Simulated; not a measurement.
**How H2CClF absorbs and reflects light**

Wanted: where H2CClF starts to absorb, how strongly, and its refractive index.

Method: DFT, PBE, plane-wave PAW, default files, scalar-relativistic, independent-particle optical response without local fields.

### Step 1. Set-up

Symmetry: P2_1, No. 4, monoclinic system. Conventional cell: a = 5.021 Å, b = 4.148 Å, c = 6.768 Å, α = 90.00°, β = 108.21°, γ = 90.00°. Cl has 1 C at 1.79 Å nearest. Nearest to F lie 1 C at 1.37 Å. Nearest to C lie 2 H at 1.08 to 1.10 Å and 1 F at 1.37 Å and 1 Cl at 1.79 Å. H has 1 C at 1.08 Å nearest. H has 1 C at 1.10 Å nearest. Farther neighbours and most contacts between anions are not listed.

### Step 2. Ground state and bands

First the ground state: is it a metal or has it a gap?

This step: DFT, PBE, plane-wave PAW, default files, scalar-relativistic, ground state.

input.yaml reads:

```yaml
crystal:
  lattice:
    - [5.0206, 0.0, 0.0]
    - [0.0, 4.1477, 0.0]
    - [-2.1143188253, 0.0, 6.4288463713]
  atoms:
    - { symbol: Cl, position: [0.8301, 0.5061, 0.6339] }
    - { symbol: Cl, position: [0.1699, 0.0061, 0.3661] }
    - { symbol: F, position: [0.7372, 0.4575, 0.986] }
    - { symbol: F, position: [0.2628, 0.9575, 0.014] }
    - { symbol: C, position: [0.6494, 0.6398, 0.8084] }
    - { symbol: C, position: [0.3506, 0.1398, 0.1916] }
    - { symbol: H, position: [0.428, 0.606, 0.735] }
    - { symbol: H, position: [0.572, 0.106, 0.265] }
    - { symbol: H, position: [0.708, 0.8911, 0.85] }
    - { symbol: H, position: [0.292, 0.3911, 0.15] }
kpoints:
  mp_grid: { grid: [5, 6, 4] }
  band_path:
    path:
      - [[0.0, 0.0, 0.0], [0.0, 0.0, 0.5], [-0.4256618, 0.0, 0.67925841], [-0.5, 0.0, 0.5], [-0.5, 0.5, 0.5], [-0.5743382, 0.5, 0.32074159], [-0.5, 0.5, 0.0], [-0.5, 0.0, 0.0], [-0.5743382, 0.0, 0.32074159]]
      - [[-0.4256618, 0.5, 0.67925841], [0.0, 0.5, 0.5], [0.0, 0.5, 0.0]]
      - [[0.0, 0.0, 0.5], [0.0, 0.5, 0.5]]
    npoints: 5
scf:
  occupations: { method: fermi_dirac, width: 0.05 }
  n_extra_bands: 14
hamiltonian:
  xc: pbe
  pseudopotentials: { kind: paw }
output:
  forces: true
  stress: true
  populations: true
  write_bands: true
```

The run is started by

```sh
dft run input.yaml --threads 4 --pin off --max-ram 8192MiB --backend cpu --events-out ev --progress --plain --runs-dir out
```

Numbers of over 12 decimals in the logs are rounded to 6 here.

Output:

```text
scf.n_extra_bands = 14 over 20 filled bands (N_el = 40.0): the run solves 34 bands
Engine: dft, aarch64-unknown-linux-gnu
Pseudopotentials: kind: paw
Pseudopotential: Cl, paw, valence charge 7, recommended cutoff 420 eV (normal), Cl.paw
Pseudopotential: F, paw, valence charge 7, recommended cutoff 420 eV (normal), F.paw
Pseudopotential: C, paw, valence charge 4, recommended cutoff 420 eV (normal), C.paw
Pseudopotential: H, paw, valence charge 1, recommended cutoff 420 eV (normal), H.paw
Functional definition: PBE
  parameter kappa = 0.804
  parameter beta = 0.066725
  exchange = pbe_x(kappa = kappa, mu = beta*pi^2/3)
  correlation = pbe_c(beta = beta)
Crystal: 10 atoms, lattice volume = 133.874 Å³
Basis set: ecut = 420 eV, 2603 PW (Γ), exchange–correlation on 72×60×96 points (8 copies of the dense FFT grid, shifted against one another)
Bands: 34, of which v1, the nominal top of the filled ones, is band 20 counted from 1 (19 counted from 0)
Symmetry: 2 space group operations
Space group: P21 (ITA 4), of the structure as read, at distance tolerance 5.1e-5 Å
k-points: 44 of 120 (time reversal used)
Non-local potential: Cl, projectors of the file, l = 0: 2, l = 1: 2, l = 2: 2
Non-local potential: F, projectors of the file, l = 0: 2, l = 1: 2, l = 2: 1
Non-local potential: C, projectors of the file, l = 0: 2, l = 1: 2, l = 2: 1
Non-local potential: H, projectors of the file, l = 0: 2, l = 1: 1
PAW form: soft (Blöchl's): semilocal exchange-correlation on the pseudo side does not see the compensation charge
PAW one-centre angular grid: Cl, 110 points (default); XC on 64 Gauss nodes
PAW one-centre angular grid: F, 110 points (default); XC on 64 Gauss nodes
PAW one-centre angular grid: C, 110 points (default); XC on 64 Gauss nodes
PAW one-centre angular grid: H, 110 points (default); XC on 64 Gauss nodes
Initial density: superposition of atomic densities (neutral atoms: chi_scale 0, normalization atom), corrected by the library's trained network
Initial wavefunctions: pseudopotential atomic-orbital guess
Functional: x = pbe(κ = 0.804, μ = 0.219515), c = pbe(β = 0.066725)
SCF iter   1: F=—  HF=-4341.585333 eV  |F-HF|=—  |Δ(HF+E_count)|=         —  Δρ=1.54e-3  dr2=8.99e-4  ethr=1.77e-3  ⟨swp⟩=6.3  Hψ=7372  notcnv=0  defer=61
preconditioner: auto → Resta (q_TF=auto, 2.231 Å⁻¹)  ε∞=2.6  [insulator: Δε(μ)=6.060 eV  Ē_g=15.145 eV  σ=0.050 eV  W_gap=1.00  n_scr=26 (ndim 8)  ℏωp=19.3 eV  f_vac=0.110  D(μ)=0.00/eV (n_scr^D=0)  ε∞_Penn≈2.6]
SCF iter   2: F=—  HF=-4341.586446 eV  |F-HF|=—  |Δ(HF+E_count)|=   1.11e-3  Δρ=8.39e-4  dr2=3.03e-4  ethr=2.25e-6  ⟨swp⟩=2.7  Hψ=2757  notcnv=0  defer=180
SCF iter   3: F=—  HF=-4341.587045 eV  |F-HF|=—  |Δ(HF+E_count)|=   5.99e-4  Δρ=3.22e-4  dr2=5.18e-5  ethr=7.58e-7  ⟨swp⟩=2.0  Hψ=1819  notcnv=0  defer=180
SCF iter   4: F=—  HF=-4341.587209 eV  |F-HF|=—  |Δ(HF+E_count)|=   1.64e-4  Δρ=6.19e-5  dr2=6.91e-6  ethr=1.30e-7  ⟨swp⟩=2.0  Hψ=1926  notcnv=0  defer=180
SCF iter   5: F=—  HF=-4341.587210 eV  |F-HF|=—  |Δ(HF+E_count)|=   4.20e-7  Δρ=3.61e-5  dr2=1.33e-6  ethr=1.73e-8  ⟨swp⟩=3.0  Hψ=1838  notcnv=0  defer=180
SCF iter   6: F=—  HF=-4341.587210 eV  |F-HF|=—  |Δ(HF+E_count)|=   4.53e-8  Δρ=1.30e-5  dr2=1.98e-7  ethr=3.33e-9  ⟨swp⟩=2.1  Hψ=1898  notcnv=0  defer=180
SCF iter   7: F=-4341.587210 eV  HF=-4341.587210 eV  |F-HF|=1.24e-9  |Δ(HF+E_count)|=   2.98e-8  Δρ=2.14e-6  dr2=5.78e-9  ethr=2.50e-10  ⟨swp⟩=10.8  Hψ=7633  notcnv=0
SCF 1 converged in 7 iterations: F = -4341.587210 eV  dr2 = 5.78e-9
  greatest PAW one-centre occupation: 0.932 electrons in one spin orbital (limit 2), on the F atom at site 3 (counted from 0), in its partial waves of l = 0
NSCF: frozen V_eff on 58 k-points
SCF converged after 7 iterations
Free energy (F): -4341.587210 eV
Harris-Foulkes:  -4341.587210 eV  (|F-HF|=1.24e-9)
Internal energy: -4341.587210 eV  (E = F + TS)
E sigma→0 (E₀):  -4341.587210 eV
Fermi energy:    2.397194 eV
--- Per-component energies (eV) ---
  E_band       = -303.731252
  E_kinetic    = 967.582453
  E_local      = -2772.064910  (includes V_loc(G=0)·N_el)
  E_nonlocal   = 264.784125
  E_hartree    = 993.561102
  E_xc         = -502.889864
  E_vxc        = -609.870918  (∫ρ·V_xc dr)
  E_paw        = -1919.778828  (= ΣΔE_a)
  E_vpaw       = -141.281473  (= ΣTr[D̂ρ^β])
  E_aug_tail   = -0.001370  (compensation charges beyond the density's cutoff)
  E_ewald      = -1372.779918
  E_smearing   = -0.000000  (= −TS)
  E_closure    = -0.000000  (closes the sum)
  Σ components = -4341.587210   (vs F -4341.587210, Δ=0.00e0)
--- Forces (eV/Å), atoms counted from 1 ---
  atom   1  Cl    -0.02319172     0.04838745    -0.08233837
  atom   2  Cl     0.02319172     0.04838745     0.08233837
  atom   3  F     -0.07730606    -0.23346073     0.30900496
  atom   4  F      0.07730606    -0.23346073    -0.30900496
  atom   5  C      0.62612308     0.37015043     0.17598458
  atom   6  C     -0.62612308     0.37015043    -0.17598458
  atom   7  H     -0.50748326    -0.12131798    -0.31249741
  atom   8  H      0.50748326    -0.12131798     0.31249741
  atom   9  H      0.01651820    -0.06375252    -0.13725765
  atom  10  H     -0.01651820    -0.06375252     0.13725765
  max |Σ_I F_I| component: 1.33e-5 eV/Å
--- Stress (GPa, compression-positive) ---
        2.310317      -0.000000       0.467196
       -0.000000       1.562411      -0.000000
        0.467195      -0.000000       2.628332
  P = ⅓ Tr σ = 2.1670 GPa (21.670 kbar)
--- Band table (eV; the first three rows and the last of 44) ---
  k-point 0: bands = [... 16 lower, -1.4206, -1.3266, -1.3142, -0.8768, 5.6768, 6.0162, 6.4683, 7.7162, ... 10 higher]
  k-point 1: bands = [... 16 lower, -1.4738, -1.3041, -1.2539, -0.8862, 5.7038, 5.9325, 6.5827, 7.4522, ... 10 higher]
  k-point 2: bands = [... 16 lower, -1.4929, -1.3029, -1.1991, -0.8994, 5.7765, 5.8138, 6.7561, 7.1648, ... 10 higher]
  k-point 43: bands = [... 16 lower, -1.4260, -1.4260, -0.6909, -0.6909, 5.9178, 5.9178, 7.1070, 7.1070, ... 10 higher]
--- Löwdin populations: 10 sites ---
  site symbol       q [e]
     0     Cl      7.0564
     1     Cl      7.0564
     2      F      7.2580
     3      F      7.2580
     4      C      3.9200
     5      C      3.9200
     6      H      0.7748
     7      H      0.7748
     8      H      0.7782
     9      H      0.7782
  spilling = 0.010633 (of n_electrons = 40.000000)
```

It took 9.1 s on 4 threads of Arm Neoverse V1, shared host; peak memory 0.52 GiB; 35 s of CPU time.

Reading the cycles: dr2 is the Hartree energy of the density residual (eV), the measure of convergence; HF is the Harris–Foulkes estimate of the energy, which meets the free energy F at convergence.

This step gave:

| Quantity | Value |
| --- | --- |
| free energy | -4341.5872 eV |
| Fermi energy | 2.397 eV |
| gap by band count | 6.060 eV |
| electrons | 40 |
| symmetry operations | 2 |
| pressure | 2.167 GPa |
| gap on the k-mesh | 6.060 eV |
| volume | 133.9 Å³ |
| gap on the path | 6.000 eV |
| least direct gap on the path | 6.031 eV |

There is a gap, 6.00 eV on the path, so no carriers' term is needed. The cell is left with a pressure of 2.2 GPa and forces up to 0.75 eV/Å, as it stands unrelaxed at this level.

The electronic bands at the labelled points (eV, zero at the Fermi level; v1 is the highest filled band, c1 the lowest empty one):

| point | v4 | v3 | v2 | v1 | c1 | c2 | c3 | c4 |
| --- | --- | --- | --- | --- | --- | --- | --- | --- |
| Γ | -3.82 | -3.72 | -3.71 | -3.27 | 3.28 | 3.62 | 4.07 | 5.32 |
| 0.40 of the way | -3.86 | -3.71 | -3.67 | -3.28 | 3.30 | 3.56 | 4.15 | 5.13 |
| Y | -3.89 | -3.70 | -3.60 | -3.30 | 3.38 | 3.42 | 4.36 | 4.77 |
| 0.60 of the way | -3.86 | -3.58 | -3.36 | -3.29 | 3.10 | 3.61 | 4.75 | 4.87 |
| H | -3.80 | -3.57 | -3.24 | -3.12 | 3.04 | 3.67 | 4.57 | 5.15 |
| 0.40 of the way | -3.83 | -3.57 | -3.21 | -3.11 | 3.06 | 3.63 | 4.73 | 5.27 |
| C | -3.84 | -3.57 | -3.19 | -3.12 | 3.08 | 3.61 | 4.88 | 5.35 |
| 0.40 of the way | -3.91 | -3.62 | -3.14 | -3.09 | 3.14 | 3.69 | 4.86 | 5.07 |
| E | -3.79 | -3.79 | -3.05 | -3.05 | 3.49 | 3.49 | 4.86 | 4.86 |
| 0.40 of the way | -3.79 | -3.79 | -3.05 | -3.05 | 3.49 | 3.49 | 4.86 | 4.86 |
| M1 | -3.81 | -3.81 | -3.06 | -3.06 | 3.48 | 3.48 | 4.83 | 4.83 |
| 0.40 of the way | -3.83 | -3.83 | -3.05 | -3.05 | 3.48 | 3.48 | 4.71 | 4.71 |
| A | -3.86 | -3.86 | -3.04 | -3.04 | 3.51 | 3.51 | 4.59 | 4.59 |
| 0.40 of the way | -3.90 | -3.70 | -3.12 | -3.04 | 3.17 | 3.66 | 4.58 | 4.64 |
| X | -3.71 | -3.58 | -3.25 | -3.07 | 2.96 | 3.70 | 4.09 | 5.02 |
| 0.40 of the way | -3.73 | -3.58 | -3.25 | -3.08 | 2.98 | 3.70 | 4.17 | 5.04 |
| H1 | -3.80 | -3.57 | -3.24 | -3.12 | 3.04 | 3.67 | 4.57 | 5.15 |
| jump to M | -3.81 | -3.81 | -3.06 | -3.06 | 3.48 | 3.48 | 4.83 | 4.83 |
| 0.40 of the way | -3.85 | -3.85 | -3.21 | -3.21 | 3.49 | 3.49 | 4.95 | 4.95 |
| D | -3.93 | -3.93 | -3.37 | -3.37 | 3.56 | 3.56 | 5.06 | 5.06 |
| 0.40 of the way | -3.90 | -3.90 | -3.37 | -3.37 | 3.51 | 3.51 | 5.04 | 5.04 |
| Z | -3.83 | -3.83 | -3.36 | -3.36 | 3.42 | 3.42 | 4.98 | 4.98 |
| jump to Y | -3.89 | -3.70 | -3.60 | -3.30 | 3.38 | 3.42 | 4.36 | 4.77 |
| 0.40 of the way | -3.92 | -3.76 | -3.55 | -3.33 | 3.38 | 3.46 | 4.75 | 4.83 |
| D | -3.93 | -3.93 | -3.37 | -3.37 | 3.56 | 3.56 | 5.06 | 5.06 |

### Step 3. Spectrum

The spectrum is a sum over vertical transitions between filled and empty bands at the fixed density, so many empty bands are needed.

This step: DFT, PBE, plane-wave PAW, default files, scalar-relativistic, independent-particle optical response without local fields.

input.yaml, the sections that differ from step 2:

```yaml
kpoints:
  mp_grid: { grid: [5, 6, 4] }
scf:
  occupations: { method: fixed }
output:
  optics:
    e_range: [0, 14]
    de: 0.05
    sigma: 0.1
    nscf_kmesh: { grid: [6, 6, 4] }
    bands: { spectra_wanted_up_to: 14 }
# crystal, hamiltonian: as in step 2
```

Output:

```text
[...]
Crystal: 10 atoms, lattice volume = 133.874 Å³
Basis set: ecut = 420 eV, 2603 PW (Γ)
Bands: 30, of which v1, the nominal top of the filled ones, is band 20 counted from 1 (19 counted from 0)
Symmetry: 2 space group operations
[...]
k-points: 44 of 120 (time reversal used)
[...]
SCF iter   1: F=—  HF=-4341.585213 eV  |F-HF|=—  |Δ(HF+E_count)|=         —  Δρ=1.54e-3  dr2=8.42e-4  ethr=1.77e-3  ⟨swp⟩=5.0  Hψ=5206  notcnv=0  defer=352
[...]
SCF iter  10: F=-4341.587352 eV  HF=-4341.587352 eV  |F-HF|=9.09e-13  |Δ(HF+E_count)|=  1.00e-11  Δρ=1.89e-8  dr2=4.89e-13  ethr=1.00e-12  ⟨swp⟩=9.9  Hψ=5756  notcnv=0
SCF 1 converged in 10 iterations: F = -4341.587352 eV  dr2 = 4.89e-13
[...]
NSCF: frozen V_eff on 56 k-points
[...]
output.optics: what the bands over the 53 summed would add to eps1, eps2 and the energy-loss function is held between a lower and an upper bound (8 Lanczos steps). eps1, eps2 and their loss function (loss_summed_bands) are given on every row as the summed bands alone make them. Along an axis, on a row where the two bounds hold the loss function to about 1 % of the greater of itself and 0.5 % of |1/eps|, its cell (loss_completed) is given, with the completed eps1 and eps2 that it is formed of (a cell that is left empty reads nan in the table and null in the record). The two bounds hold it so along every axis on all 281 rows up to 14.000 eV. [rest of the remark cut]
SCF converged after 10 iterations
Free energy (F): -4341.587352 eV
[...]
Internal energy: -4341.587352 eV  (E = F + TS)
E sigma→0 (E₀):  -4341.587352 eV
Fermi energy:    -0.679474 eV
[...]
--- Band table (eV; the first three rows and the last of 44) ---
  k-point 0: bands = [... 16 lower, -1.4206, -1.3267, -1.3142, -0.8769, 5.6767, 6.0162, 6.4682, 7.7162, ... 6 higher]
  k-point 1: bands = [... 16 lower, -1.4738, -1.3041, -1.2539, -0.8863, 5.7037, 5.9324, 6.5826, 7.4522, ... 6 higher]
  k-point 2: bands = [... 16 lower, -1.4930, -1.3029, -1.1991, -0.8995, 5.7765, 5.8138, 6.7560, 7.1648, ... 6 higher]
  k-point 43: bands = [... 16 lower, -1.4261, -1.4261, -0.6909, -0.6909, 5.9177, 5.9177, 7.1069, 7.1069, ... 6 higher]
```

It took 64 s on 4 threads; peak memory 1.5 GiB.

Read-outs, printed or worked out from the files:

```
electronic dielectric constant ε∞, mean over x, y and z (by symmetry where fewer were run) : 2.535
absorption onset, first axis (α over 10⁴ cm⁻¹, or the direct gap if that lies higher)      : 6.094 eV
main peak of Im epsilon, first axis                                                        : 8.259 eV
least direct gap on the mesh                                                               : 6.031 eV
bands summed                                                                               : 53
spectra valid up to                                                                        : 21.28 eV
program's estimate of the k-sum error in Im epsilon                                        : 0.09 %
electrons in the f-sum                                                                     : 22.35
```

The Im ε has structure finer than the step of the table below, so its rows give means over 0.5 eV, whole bins alone (the curve runs from 0 to 14 eV). Peaks (eV: height): E ∥ x 6.85: 2.32, 7.35: 1.50, 8.25: 5.66, 9.65: 3.12, 11.55: 5.43; E ∥ y 8.45: 1.87, 10.30: 2.36, 11.40: 5.39, 13.75: 3.49; E ∥ z 7.30: 2.16, 8.30: 7.09, 11.55: 3.60, 13.45: 3.97.

Im ε against photon energy; means over each step:

| photon energy (eV) | E ∥ x | E ∥ y | E ∥ z |
| --- | --- | --- | --- |
| 5.5 | 0 | 0 | 0 |
| 6.0 | 0.123 | 0.0560 | 0.0100 |
| 6.5 | 0.955 | 0.642 | 0.307 |
| 7.0 | 1.41 | 0.720 | 1.44 |
| 7.5 | 0.930 | 0.769 | 1.03 |
| 8.0 | 3.05 | 0.986 | 3.51 |
| 8.5 | 4.70 | 1.59 | 5.93 |
| 9.0 | 1.92 | 1.07 | 2.37 |
| 9.5 | 2.70 | 1.41 | 1.68 |
| 10.0 | 2.09 | 2.08 | 1.87 |
| 10.5 | 1.55 | 1.90 | 1.33 |
| 11.0 | 3.75 | 2.15 | 2.53 |
| 11.5 | 4.83 | 3.87 | 3.26 |
| 12.0 | 1.84 | 2.48 | 1.99 |
| 12.5 | 1.95 | 2.17 | 2.17 |
| 13.0 | 1.71 | 2.03 | 2.40 |
| 13.5 | 1.89 | 2.92 | 3.73 |

Re ε against photon energy:

| photon energy (eV) | E ∥ x | E ∥ y | E ∥ z |
| --- | --- | --- | --- |
| 0.0 | 2.60 | 2.37 | 2.64 |
| 0.5 | 2.60 | 2.37 | 2.64 |
| 1.0 | 2.61 | 2.38 | 2.66 |
| 1.5 | 2.63 | 2.39 | 2.67 |
| 2.0 | 2.66 | 2.41 | 2.70 |
| 2.5 | 2.70 | 2.44 | 2.74 |
| 3.0 | 2.75 | 2.47 | 2.79 |
| 3.5 | 2.82 | 2.52 | 2.86 |
| 4.0 | 2.90 | 2.57 | 2.94 |
| 4.5 | 3.02 | 2.65 | 3.05 |
| 5.0 | 3.18 | 2.75 | 3.20 |
| 5.5 | 3.43 | 2.90 | 3.41 |
| 6.0 | 3.97 | 3.21 | 3.75 |
| 6.5 | 4.17 | 3.51 | 4.47 |
| 7.0 | 3.07 | 2.90 | 4.62 |
| 7.5 | 3.61 | 2.87 | 3.55 |
| 8.0 | 5.79 | 3.49 | 6.79 |
| 8.5 | 2.03 | 2.76 | 1.45 |
| 9.0 | 1.45 | 2.95 | -0.587 |
| 9.5 | 2.58 | 3.53 | 2.00 |
| 10.0 | 1.59 | 3.23 | 1.75 |
| 10.5 | 2.35 | 2.38 | 2.13 |
| 11.0 | 2.88 | 3.87 | 2.84 |
| 11.5 | 1.04 | 0.396 | 1.91 |
| 12.0 | -0.292 | 1.68 | 1.32 |
| 12.5 | 0.597 | 1.30 | 1.48 |
| 13.0 | 0.650 | 1.95 | 2.27 |
| 13.5 | 0.541 | 1.98 | 0.932 |
| 14.0 | 0.595 | 0.550 | 0.427 |

Values under 1 per cm are given as 1. The absorption coefficient by photon energy:

| photon energy (eV) | E ∥ x (1/cm) | E ∥ y (1/cm) | E ∥ z (1/cm) |
| --- | --- | --- | --- |
| 0.000 | 1 | 1 | 1 |
| 0.500 | 1 | 1 | 1 |
| 1.000 | 1 | 1 | 1 |
| 1.500 | 1 | 1 | 1 |
| 2.000 | 1 | 1 | 1 |
| 2.500 | 1 | 1 | 1 |
| 3.000 | 1 | 1 | 1 |
| 3.500 | 1 | 1 | 1 |
| 4.000 | 1 | 1 | 1 |
| 4.500 | 1 | 1 | 1 |
| 5.000 | 1 | 1 | 1 |
| 5.500 | 1 | 1 | 1 |
| 6.000 | 730 | 2967 | 130 |
| 6.500 | 1.1e5 | 1.3e5 | 29300 |
| 7.000 | 1.9e5 | 1.4e5 | 2.1e5 |
| 7.500 | 1.5e5 | 2.1e5 | 1.3e5 |
| 8.000 | 4.5e5 | 1.9e5 | 4.9e5 |
| 8.500 | 1.2e6 | 4.4e5 | 1.4e6 |
| 9.000 | 5.1e5 | 2.8e5 | 1.0e6 |
| 9.500 | 7.5e5 | 3.5e5 | 5.5e5 |
| 10.000 | 6.9e5 | 5.6e5 | 6.7e5 |
| 10.500 | 4.1e5 | 5.9e5 | 4.1e5 |
| 11.000 | 1.1e6 | 4.9e5 | 7.9e5 |
| 11.500 | 1.7e6 | 1.7e6 | 1.2e6 |
| 12.000 | 1.2e6 | 9.8e5 | 8.2e5 |
| 12.500 | 1.1e6 | 9.9e5 | 9.2e5 |
| 13.000 | 9.5e5 | 8.4e5 | 8.5e5 |
| 13.500 | 1.1e6 | 1.2e6 | 1.7e6 |
| 14.000 | 1.0e6 | 1.6e6 | 1.5e6 |

The loss function −Im 1/ε at q → 0 has structure finer than the step of the table below, so its rows give means over 0.5 eV, whole bins alone (the curve runs from 0 to 14 eV). Peaks (eV: height): E ∥ x 6.90: 0.150, 8.95: 0.403, 9.85: 0.319, 12.05: 0.675, 12.90: 0.567, 13.90: 0.608; E ∥ y 7.50: 0.103, 8.55: 0.169, 10.45: 0.208, 11.65: 0.374, 12.65: 0.348; E ∥ z 7.40: 0.122, 9.05: 0.739, 11.85: 0.445.

Loss function −Im 1/ε at q → 0 against energy loss; means over each step:

| energy loss (eV) | E ∥ x | E ∥ y | E ∥ z |
| --- | --- | --- | --- |
| 5.5 | 0 | 0 | 0 |
| 6.0 | 0.00600 | 0.00485 | 6.3e-4 |
| 6.5 | 0.0474 | 0.0534 | 0.0136 |
| 7.0 | 0.0910 | 0.0731 | 0.0610 |
| 7.5 | 0.0568 | 0.0746 | 0.0603 |
| 8.0 | 0.0661 | 0.0725 | 0.0553 |
| 8.5 | 0.192 | 0.145 | 0.161 |
| 9.0 | 0.295 | 0.111 | 0.433 |
| 9.5 | 0.207 | 0.102 | 0.272 |
| 10.0 | 0.294 | 0.144 | 0.286 |
| 10.5 | 0.181 | 0.181 | 0.205 |
| 11.0 | 0.158 | 0.111 | 0.174 |
| 11.5 | 0.187 | 0.241 | 0.240 |
| 12.0 | 0.508 | 0.289 | 0.360 |
| 12.5 | 0.475 | 0.335 | 0.302 |
| 13.0 | 0.514 | 0.267 | 0.233 |
| 13.5 | 0.490 | 0.236 | 0.246 |

Refractive index n and extinction k against photon energy:

| photon energy (eV) | n, E ∥ x | k, E ∥ x | n, E ∥ y | k, E ∥ y |
| --- | --- | --- | --- | --- |
| 0.0 | 1.61 | 0 | 1.54 | 0 |
| 0.5 | 1.61 | 0 | 1.54 | 0 |
| 1.0 | 1.62 | 0 | 1.54 | 0 |
| 1.5 | 1.62 | 0 | 1.55 | 0 |
| 2.0 | 1.63 | 0 | 1.55 | 0 |
| 2.5 | 1.64 | 0 | 1.56 | 0 |
| 3.0 | 1.66 | 0 | 1.57 | 0 |
| 3.5 | 1.68 | 0 | 1.59 | 0 |
| 4.0 | 1.70 | 0 | 1.60 | 0 |
| 4.5 | 1.74 | 0 | 1.63 | 0 |
| 5.0 | 1.78 | 0 | 1.66 | 0 |
| 5.5 | 1.85 | 0 | 1.70 | 0 |
| 6.0 | 1.99 | 0.00120 | 1.79 | 0.00488 |
| 6.5 | 2.05 | 0.167 | 1.88 | 0.194 |
| 7.0 | 1.77 | 0.265 | 1.72 | 0.201 |
| 7.5 | 1.91 | 0.198 | 1.72 | 0.274 |
| 8.0 | 2.47 | 0.555 | 1.88 | 0.239 |
| 8.5 | 1.96 | 1.35 | 1.74 | 0.511 |
| 9.0 | 1.33 | 0.562 | 1.74 | 0.304 |
| 9.5 | 1.78 | 0.775 | 1.91 | 0.363 |
| 10.0 | 1.44 | 0.684 | 1.88 | 0.550 |
| 10.5 | 1.58 | 0.382 | 1.64 | 0.557 |
| 11.0 | 1.97 | 1.01 | 2.02 | 0.442 |
| 11.5 | 1.79 | 1.48 | 1.56 | 1.43 |
| 12.0 | 0.787 | 0.955 | 1.53 | 0.805 |
| 12.5 | 1.16 | 0.861 | 1.38 | 0.783 |
| 13.0 | 1.08 | 0.724 | 1.54 | 0.639 |
| 13.5 | 1.11 | 0.837 | 1.65 | 0.872 |
| 14.0 | 1.06 | 0.720 | 1.33 | 1.10 |

From ε follow the optical constants at some laser and lamp lines:

| wavelength (nm) | n x | k x | R (%) x | 1/α x | n y | k y | R (%) y | 1/α y |
| --- | --- | --- | --- | --- | --- | --- | --- | --- |
| 1550 | 1.61 | 0.000 | 5.5 | over 1 mm | 1.54 | 0.000 | 4.5 | over 1 mm |
| 1064 | 1.62 | 0.000 | 5.6 | over 1 mm | 1.54 | 0.000 | 4.6 | over 1 mm |
| 800 | 1.62 | 0.000 | 5.6 | over 1 mm | 1.55 | 0.000 | 4.6 | over 1 mm |
| 405 | 1.66 | 0.000 | 6.2 | over 1 mm | 1.57 | 0.000 | 5.0 | over 1 mm |
| 308 | 1.71 | 0.000 | 6.8 | over 1 mm | 1.60 | 0.000 | 5.4 | over 1 mm |
| 248 | 1.78 | 0.000 | 7.9 | over 1 mm | 1.66 | 0.000 | 6.1 | over 1 mm |
| 193 | 2.01 | 0.193 | 11.7 | 79 nm | 1.89 | 0.147 | 9.7 | 105 nm |

Rows near the edge hang on the gap, which this functional as a rule makes too small, and phonon-assisted absorption is left out.

A film 1 µm thick would pass 90 % of daylight and look colourless in transmission (x = 0.313, y = 0.330).

The f-sum over the summed bands holds 22.4 of the cell's 40 electrons outside the frozen cores, 12 of which lie in bands more than 12 eV below the Fermi level, whose transitions come at higher energies. Up to 14 eV the strength has a mean oscillator energy of 10.0 eV, and these transitions give 73 % of ε∞ − 1 along x; the rest comes from higher ones.

(Part 1 of 2 ends here.)

[Logs are printed without paths, hosts, clocks, repeated set-up lines and the standing remarks that a program may print on its own settings, such as how far it seeks lower states.]

[Hosts, paths, dates, database ids (printed as entryN), source tags and the programs' standing remarks are cut or masked in the printed files.]
